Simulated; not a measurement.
# Angle-resolved view of the (100) face of fcc Al (6-atom slab), part 3 of 3

Wanted: the bands by layer, the work function or ionisation potential, and valence spectra of the (100) face of fcc Al (6-atom slab).

What experiments report for this system:
- Work function, clean Al(100): 4.41 eV (quoted literature experimental value). Quoted in “Microstructure, Corrosion and Mechanical Properties of TiC Particles/Al-5Mg Composite Fillers for Tungsten Arc Welding of 5083 Aluminum Alloy”, 2019, pmc:6766326.
- Band energy, surface-state band bottom at Gamma-bar, energy below Fermi level: 2.76 eV (angle-resolved UPS (He I); sputtered and annealed clean single-crystal surface; Band bottom from a parabolic fit to the photoemission dispersion; Table II credits the experimental values to ref. 10). Quoted in “Theoretical analysis of the electronic structure of the stable and metastable c(2x2) phases of Na on Al(001): Comparison with angle-resolved ultra-violet photoemission spectra”, 1998, arxiv:cond-mat/9808012.

DFT, PBEsol, plane-wave PAW, scalar-relativistic; PAW set soft_1.

So far, work function, upper face (eV): step 2 (relaxing the atoms) 4.32; step 3 (bands by layer) 4.33.

**4. Z+1 stand-in on atom 1**

System of this step: Al23Si. The cell holds 24 atoms: 1 Si and 23 Al. Cell: a = 5.727 Å, b = 8.099 Å, c = 26.124 Å, α = 90.0°, β = 90.0°, γ = 135.0°. It derives from Al. Regions: L1, 4 atoms (1 Si and 3 Al); L2, 4 atoms (4 Al); L3, 4 atoms (4 Al); mid, 4 atoms (4 Al); rest, 8 atoms (8 Al). Vacuum lies along c.

An atom with a screened core hole acts much like the next element, so total energies with that element on different sites give core-level shifts. The cell is repeated 2×2×1 to part the stand-in from its images.

Contents of input.yaml:

```yaml
crystal:
  lattice:
    - [5.7270133844, 0.0, 0.0]
    - [-5.7270133844, 5.7270133844, 0.0]
    - [0.0, 0.0, 26.124025]
  atoms:
    - { symbol: Si, position: [0.5, 0.5, 0.692516923] }
    - { symbol: Al, position: [0.5, 1.0, 0.692516923] }
    - { symbol: Al, position: [1.0, 0.5, 0.692516923] }
    - { symbol: Al, position: [1.0, 1.0, 0.692516923] }
    - { symbol: Al, position: [0.5, 0.25, 0.6149703904] }
    - { symbol: Al, position: [0.5, 0.75, 0.6149703904] }
    - { symbol: Al, position: [1.0, 0.25, 0.6149703904] }
    - { symbol: Al, position: [1.0, 0.75, 0.6149703904] }
    - { symbol: Al, position: [0.5, 0.5, 0.538753695] }
    - { symbol: Al, position: [0.5, 1.0, 0.538753695] }
    - { symbol: Al, position: [1.0, 0.5, 0.538753695] }
    - { symbol: Al, position: [1.0, 1.0, 0.538753695] }
    - { symbol: Al, position: [0.5, 0.25, 0.461246305] }
    - { symbol: Al, position: [0.5, 0.75, 0.461246305] }
    - { symbol: Al, position: [1.0, 0.25, 0.461246305] }
    - { symbol: Al, position: [1.0, 0.75, 0.461246305] }
    - { symbol: Al, position: [0.5, 0.5, 0.3850296096] }
    - { symbol: Al, position: [0.5, 1.0, 0.3850296096] }
    - { symbol: Al, position: [1.0, 0.5, 0.3850296096] }
    - { symbol: Al, position: [1.0, 1.0, 0.3850296096] }
    - { symbol: Al, position: [0.5, 0.25, 0.307483077] }
    - { symbol: Al, position: [0.5, 0.75, 0.307483077] }
    - { symbol: Al, position: [1.0, 0.25, 0.307483077] }
    - { symbol: Al, position: [1.0, 0.75, 0.307483077] }
kpoints:
  mp_grid: { grid: [10, 10, 1] }
scf:
  occupations: { method: fermi_dirac, width: 0.05 }
  n_extra_bands: 10
hamiltonian:
  xc: pbesol
  pseudopotentials: { kind: paw, paw: { folder: soft_1 }, xc_functional: pbe }
output:
  forces: true
  write_potential: true
  volumetric_format: []
efield:
  axis: 3
  dipole_correction: true
```

On the command line:

```
> dft run input.yaml --threads 8 --pin off --max-ram 22528MiB --backend cpu --events-out ev --progress --plain --runs-dir out
```

Numbers of over 12 decimals in the logs are rounded to 6 here.

Output:

```text
[...]
Crystal: 24 atoms, lattice volume = 856.834 Å³
Basis set: ecut = 420 eV, 16867 PW (Γ), exchange–correlation on 80×120×360 points (8 copies of the dense FFT grid, shifted against one another)
Bands: 47, of which v1, the nominal top of the filled ones, is band 37 counted from 1 (36 counted from 0)
Symmetry: 8 space group operations
[...]
k-points: 21 of 100
[...]
SCF iter   1: F=—  HF=-12684.945496 eV  |F-HF|=—  |Δ(HF+E_count)|=         —  Δρ=1.88e-2  dr2=3.57e1  ethr=3.10e-3  p=0.000 e·Å  D=9.66e-9 V/Å  ΔV_dip=-0.00 eV  dr2_dipole=4.84e-2  V_vac-E_F(+/−)=6.70/6.70 eV  ⟨swp⟩=9.5  Hψ=6088  notcnv=0
efield: sawtooth ramp at fractional position 0.9500 (placed from the atoms, in the widest stretch of the axis that holds none; the zero of the levels goes with the place), width 0.1000; the density the first Hamiltonian is built on has a dipole p = 0.000 e·Å; the dipole correction subtracts the counter field D = 9.66e-9 V/Å, which shifts the + side's vacuum level by -0.00 eV against the − side's; the planar-averaged density in the ramp window peaks in size at 3.1e-8 e/Å³
[...]
SCF iter   2: F=—  HF=-12681.791108 eV  |F-HF|=—  |Δ(HF+E_count)|=    3.15e0  Δρ=8.09e-3  dr2=3.87e0  ethr=3.10e-3  p=-0.027 e·Å  D=-5.75e-3 V/Å  ΔV_dip=0.15 eV  dr2_dipole=7.62e-3  V_vac-E_F(+/−)=3.91/3.76 eV  ⟨swp⟩=4.1  Hψ=2729  notcnv=0  defer=6
[...]
SCF iter   8: F=-12681.441643 eV  HF=-12681.441643 eV  |F-HF|=7.30e-9  |Δ(HF+E_count)|=   2.84e-7  Δρ=1.27e-6  dr2=4.23e-8  ethr=1.37e-10  p=-0.009 e·Å  D=-1.94e-3 V/Å  ΔV_dip=0.05 eV  dr2_dipole=1.39e-9  V_vac-E_F(+/−)=4.37/4.32 eV  ⟨swp⟩=20.8  Hψ=10478  notcnv=0
SCF 1 converged in 8 iterations: F = -12681.441643 eV  dr2 = 4.23e-8
[...]
SCF converged after 8 iterations
Free energy (F): -12681.441643 eV
[...]
Internal energy: -12681.367584 eV  (E = F + TS)
E sigma→0 (E₀):  -12681.404614 eV
Entropy (-TS):   -0.074059 eV (-3.086 meV/atom)
Fermi energy:    1.366892 eV
Dipole field:    D = -0.001912 V/Å  (p = -0.009054 e·Å, saw-weighted, corrected)
Work function:   Φ+ = 4.3708 eV   Φ− = 4.3209 eV
Levels:          The Fermi level and band energies are counted from a zero that moves with the ramp; work functions are not
[...]
--- Forces (eV/Å), atoms counted from 1 ---
  atom   1  Si    -0.00000000    -0.00000000    -0.69427920
  atom   2  Al     0.00000000     0.00000000     0.00464765
  atom   3  Al     0.00000000    -0.00000000     0.03584024
  atom   4  Al     0.00000000     0.00000000     0.03584024
  atom   5  Al    -0.06865170     0.06865170     0.16150315
  atom   6  Al     0.06865170    -0.06865170     0.16150315
  atom   7  Al     0.06865170     0.06865170     0.16150315
  atom   8  Al    -0.06865170    -0.06865170     0.16150315
  atom   9  Al    -0.00000000    -0.00000000    -0.07447908
  atom  10  Al    -0.00000000    -0.00000000    -0.03649380
  atom  11  Al     0.00000000    -0.00000000     0.03632779
  atom  12  Al     0.00000000    -0.00000000     0.03632779
  atom  13  Al    -0.00238200     0.00238200     0.00837313
  atom  14  Al     0.00238200    -0.00238200     0.00837313
  atom  15  Al     0.00238200     0.00238200     0.00837313
  atom  16  Al    -0.00238200    -0.00238200     0.00837313
  atom  17  Al    -0.00000000     0.00000000    -0.03528167
  atom  18  Al    -0.00000000    -0.00000000    -0.03730966
  atom  19  Al    -0.00000000     0.00000000    -0.04141637
  atom  20  Al    -0.00000000     0.00000000    -0.04141637
  atom  21  Al    -0.01469855     0.01469855     0.03304475
  atom  22  Al     0.01469855    -0.01469855     0.03304475
  atom  23  Al     0.01469855     0.01469855     0.03304475
  atom  24  Al    -0.01469855    -0.01469855     0.03304475
  max |Σ_I F_I| component: 8.37e-6 eV/Å
--- Band table (eV; the first three rows and the last of 21) ---
  k-point 0: bands = [... 33 lower, 0.1931, 0.1931, 0.4220, 0.5679, 1.4779, 1.4779, 1.5350, 1.6536, ... 6 higher]
  k-point 1: bands = [... 33 lower, 0.3779, 0.5198, 0.8942, 1.0297, 1.0798, 1.1884, 1.2544, 1.7652, ... 6 higher]
  k-point 2: bands = [... 33 lower, 0.5368, 0.5974, 1.1967, 1.2716, 1.5941, 1.6731, 1.8325, 1.8888, ... 6 higher]
  k-point 20: bands = [... 33 lower, 1.3132, 1.3141, 1.3141, 1.9390, 2.0289, 2.0289, 2.0980, 2.1479, ... 6 higher]
```

Run time: 14 s. Hardware: 8 threads of Arm Neoverse V2, shared host; peak memory 2.3 GiB.

This step gave:

```yaml
free_energy: -12681.4416 eV
energy_at_zero_smearing: -12681.4046 eV
smearing_term_ts: 0.07406 eV
fermi_energy: 1.367 eV
symmetry_operations: 8
```

**5. Z+1 stand-in on atom 5**

System of this step: Al23Si. The cell holds 24 atoms: 23 Al and 1 Si. Its edges and angles: a = 5.727 Å, b = 8.099 Å, c = 26.124 Å, α = 90.0°, β = 90.0°, γ = 135.0°. It derives from Al. Regions: L1, 4 atoms (4 Al); L2, 4 atoms (1 Si and 3 Al); L3, 4 atoms (4 Al); mid, 4 atoms (4 Al); rest, 8 atoms (8 Al). Vacuum lies along c.

The same swap on atom 5.

input.yaml: that of step 4 with these lines changed.

```diff
@@ -6,3 +6,3 @@
   atoms:
-    - { symbol: Si, position: [0.5, 0.5, 0.692516923] }
+    - { symbol: Al, position: [0.5, 0.5, 0.692516923] }
     - { symbol: Al, position: [0.5, 1.0, 0.692516923] }
@@ -10,3 +10,3 @@
     - { symbol: Al, position: [1.0, 1.0, 0.692516923] }
-    - { symbol: Al, position: [0.5, 0.25, 0.6149703904] }
+    - { symbol: Si, position: [0.5, 0.25, 0.6149703904] }
     - { symbol: Al, position: [0.5, 0.75, 0.6149703904] }
```

Output:

```text
[...]
Crystal: 24 atoms, lattice volume = 856.834 Å³
Basis set: ecut = 420 eV, 16867 PW (Γ), exchange–correlation on 80×120×360 points (8 copies of the dense FFT grid, shifted against one another)
Bands: 47, of which v1, the nominal top of the filled ones, is band 37 counted from 1 (36 counted from 0)
Symmetry: 8 space group operations
[...]
k-point 0: bands = [... 33 lower, 0.2767, 0.2767, 0.3886, 0.5798, 1.4211, 1.6295, 1.6295, 1.7808, ... 6 higher]
  k-point 1: bands = [... 33 lower, 0.3822, 0.5982, 0.8367, 1.0196, 1.2349, 1.2725, 1.2941, 1.8714, ... 6 higher]
  k-point 2: bands = [... 33 lower, 0.6436, 0.6855, 1.0357, 1.2618, 1.5833, 1.8039, 1.8621, 1.8651, ... 6 higher]
  k-point 20: bands = [... 33 lower, 1.3263, 1.3299, 1.3318, 1.4505, 2.0692, 2.0692, 2.1175, 2.3104, ... 6 higher]
[key lines of the parts left out:]
SCF converged after 8 iterations
Free energy (F): -12681.339405 eV
Fermi energy:    1.393354 eV
Dipole field:    D = 0.000509 V/Å  (p = 0.002408 e·Å, saw-weighted, corrected)
Work function:   Φ+ = 4.2999 eV   Φ− = 4.3132 eV
```

The job ended after 14 s (8 threads; peak memory 2.2 GiB; 1.9 min of CPU time).

This step gave:

```
free energy             : -12681.3394 eV
energy at zero smearing : -12681.2941 eV
smearing term TS        : 0.09060 eV
Fermi energy            : 1.393 eV
```

**6. Z+1 stand-in on atom 9**

System of this step: Al23Si. The cell holds 24 atoms: 23 Al and 1 Si. Cell: a = 5.727 Å, b = 8.099 Å, c = 26.124 Å, α = 90.0°, β = 90.0°, γ = 135.0°. It derives from Al. Regions: L1, 4 atoms (4 Al); L2, 4 atoms (4 Al); L3, 4 atoms (1 Si and 3 Al); mid, 4 atoms (4 Al); rest, 8 atoms (8 Al). Vacuum lies along c.

The same swap on atom 9.

input.yaml: that of step 5 with these lines changed.

```diff
@@ -10,3 +10,3 @@
     - { symbol: Al, position: [1.0, 1.0, 0.692516923] }
-    - { symbol: Si, position: [0.5, 0.25, 0.6149703904] }
+    - { symbol: Al, position: [0.5, 0.25, 0.6149703904] }
     - { symbol: Al, position: [0.5, 0.75, 0.6149703904] }
@@ -14,3 +14,3 @@
     - { symbol: Al, position: [1.0, 0.75, 0.6149703904] }
-    - { symbol: Al, position: [0.5, 0.5, 0.538753695] }
+    - { symbol: Si, position: [0.5, 0.5, 0.538753695] }
     - { symbol: Al, position: [0.5, 1.0, 0.538753695] }
```

Output:

```text
[...]
Crystal: 24 atoms, lattice volume = 856.834 Å³
Basis set: ecut = 420 eV, 16867 PW (Γ), exchange–correlation on 80×120×360 points (8 copies of the dense FFT grid, shifted against one another)
Bands: 47, of which v1, the nominal top of the filled ones, is band 37 counted from 1 (36 counted from 0)
Symmetry: 8 space group operations
[...]
k-point 0: bands = [... 33 lower, 0.2371, 0.2371, 0.5229, 0.5914, 1.5426, 1.5426, 1.5463, 1.7682, ... 6 higher]
  k-point 1: bands = [... 33 lower, 0.3773, 0.6166, 0.9588, 1.0458, 1.1557, 1.2290, 1.3050, 1.8694, ... 6 higher]
  k-point 2: bands = [... 33 lower, 0.5963, 0.6482, 0.9914, 1.2339, 1.6566, 1.8056, 1.8932, 1.9076, ... 6 higher]
  k-point 20: bands = [... 33 lower, 1.3302, 1.3337, 1.3368, 1.3419, 1.9938, 1.9938, 2.1108, 2.2871, ... 6 higher]
[key lines of the parts left out:]
SCF converged after 9 iterations
Free energy (F): -12681.322997 eV
Fermi energy:    1.379627 eV
Dipole field:    D = 0.000398 V/Å  (p = 0.001885 e·Å, saw-weighted, corrected)
Work function:   Φ+ = 4.3153 eV   Φ− = 4.3257 eV
```

The job ended after 16 s (8 threads; peak memory 2.3 GiB; 2.1 min of CPU time).

This step gave:

| Quantity | Value |
| --- | --- |
| free energy | -12681.3230 eV |
| energy at zero smearing | -12681.2757 eV |
| smearing term TS | 0.09450 eV |
| Fermi energy | 1.380 eV |

**7. Z+1 stand-in on atom 13**

System of this step: Al23Si. The cell holds 24 atoms: 23 Al and 1 Si. Cell: a = 5.727 Å, b = 8.099 Å, c = 26.124 Å, α = 90.0°, β = 90.0°, γ = 135.0°. It derives from Al. Regions: L1, 4 atoms (4 Al); L2, 4 atoms (4 Al); L3, 4 atoms (4 Al); mid, 4 atoms (1 Si and 3 Al); rest, 8 atoms (8 Al). Vacuum lies along c.

The same swap on atom 13.

input.yaml: that of step 6 with these lines changed.

```diff
@@ -14,3 +14,3 @@
     - { symbol: Al, position: [1.0, 0.75, 0.6149703904] }
-    - { symbol: Si, position: [0.5, 0.5, 0.538753695] }
+    - { symbol: Al, position: [0.5, 0.5, 0.538753695] }
     - { symbol: Al, position: [0.5, 1.0, 0.538753695] }
@@ -18,3 +18,3 @@
     - { symbol: Al, position: [1.0, 1.0, 0.538753695] }
-    - { symbol: Al, position: [0.5, 0.25, 0.461246305] }
+    - { symbol: Si, position: [0.5, 0.25, 0.461246305] }
     - { symbol: Al, position: [0.5, 0.75, 0.461246305] }
```

Output:

```text
[...]
Crystal: 24 atoms, lattice volume = 856.834 Å³
Basis set: ecut = 420 eV, 16867 PW (Γ), exchange–correlation on 80×120×360 points (8 copies of the dense FFT grid, shifted against one another)
Bands: 47, of which v1, the nominal top of the filled ones, is band 37 counted from 1 (36 counted from 0)
Symmetry: 8 space group operations
[...]
k-point 0: bands = [... 33 lower, 0.2371, 0.2371, 0.5229, 0.5914, 1.5427, 1.5427, 1.5463, 1.7682, ... 6 higher]
  k-point 1: bands = [... 33 lower, 0.3773, 0.6166, 0.9588, 1.0458, 1.1557, 1.2290, 1.3050, 1.8694, ... 6 higher]
  k-point 2: bands = [... 33 lower, 0.5963, 0.6482, 0.9914, 1.2339, 1.6566, 1.8056, 1.8932, 1.9076, ... 6 higher]
  k-point 20: bands = [... 33 lower, 1.3303, 1.3337, 1.3369, 1.3419, 1.9938, 1.9938, 2.1109, 2.2871, ... 6 higher]
[key lines of the parts left out:]
SCF converged after 9 iterations
Free energy (F): -12681.322997 eV
Fermi energy:    1.379636 eV
Dipole field:    D = -0.000395 V/Å  (p = -0.001870 e·Å, saw-weighted, corrected)
Work function:   Φ+ = 4.3257 eV   Φ− = 4.3154 eV
```

Elapsed: 17 s, on 8 threads; peak memory 2.3 GiB.

**8. Shifts from the Z+1 runs**

An atom with a screened core hole acts like the next element, so the difference of two such total energies is the shift between the two sites; positive is more bound. Shifts count from the last listed atom of each element.

```csv
atom,region,replaced by,shell meant,free energy (eV),shift (eV)
Al1,layer 1,Si,2p,-12681.442,-0.12
Al5,layer 2,Si,2p,-12681.339,-0.02
Al9,layer 3,Si,2p,-12681.323,+0.00
Al13,middle,Si,2p,-12681.323,+0.00
```

The stand-in's nearest image is 5.7 Å away. The method gives no absolute levels and the same shift for every shell of an atom. Sites with equal energies can be equivalent by symmetry.

**9. Results**

| Item | Value |
| --- | --- |
| work function | 4.33 eV |
| Al core shifts among the listed atoms, from the last listed one | -0.12 to +0.00 eV |

What this shows: The Fermi level of the (100) face of fcc Al (6-atom slab) lies 4.33 eV below the vacuum. No level with weight over 0.3 between −3.0 and 1.9 eV at the labelled points has over 36 % of its weight in the top region and under 6 % in the middle, the test used here for a surface state; levels near these limits can still be surface states of a thicker slab. Core shifts by the Z+1 route: Al -0.12 to +0.00 eV. At 21.2 eV the valence spectrum has its highest listed peaks within 10.8 eV at 1.2 eV (Al 3p), 2.4 eV (Al 3s), 3.1 eV (Al 3s), 4.6 eV (Al 3s) and 5.5 eV (Al 3s). At 1486.7 eV the valence spectrum has its highest listed peaks within 12.4 eV at 1.2 eV (Al 3s), 2.4 eV (Al 3s), 3.1 eV (Al 3s), 4.7 eV (Al 3s) and 5.5 eV (Al 3s). The shell named is the one with most of the intensity, cross sections included, not always the one with most states there. In the main run, from 1486.7 eV towards hard X-rays the Al 3s share grows by 12 points, as its cross section falls more slowly with photon energy than those of the shells it gains on. Against experiment, the work function is 4.33 eV here and 4.41 eV measured (quoted in “Microstructure, Corrosion and Mechanical Properties of TiC Particles/Al-5Mg Composite Fillers for Tungsten Arc Welding of 5083 Aluminum Alloy”, 2019, pmc:6766326), 0.08 eV lower in the calculation. Small or evenly spaced maxima in the DOS and spectra can be ripples of the k-mesh or the slab's few quantum-well levels. The slab's own atoms span 10.1 Å, so bulk bands appear as a few quantum-well levels, and states of the two faces can mix.

[Logs are printed without paths, hosts, clocks, repeated set-up lines and the standing remarks that a program may print on its own settings, such as how far it seeks lower states.]

[Hosts, paths, dates, database ids (printed as entryN), source tags and the programs' standing remarks are cut or masked in the printed files.]

[Maps of the electrostatic potential energy from the program leave out the sawtooth potential of an applied field or a dipole correction, so their vacuum need not be flat; work functions include it.]
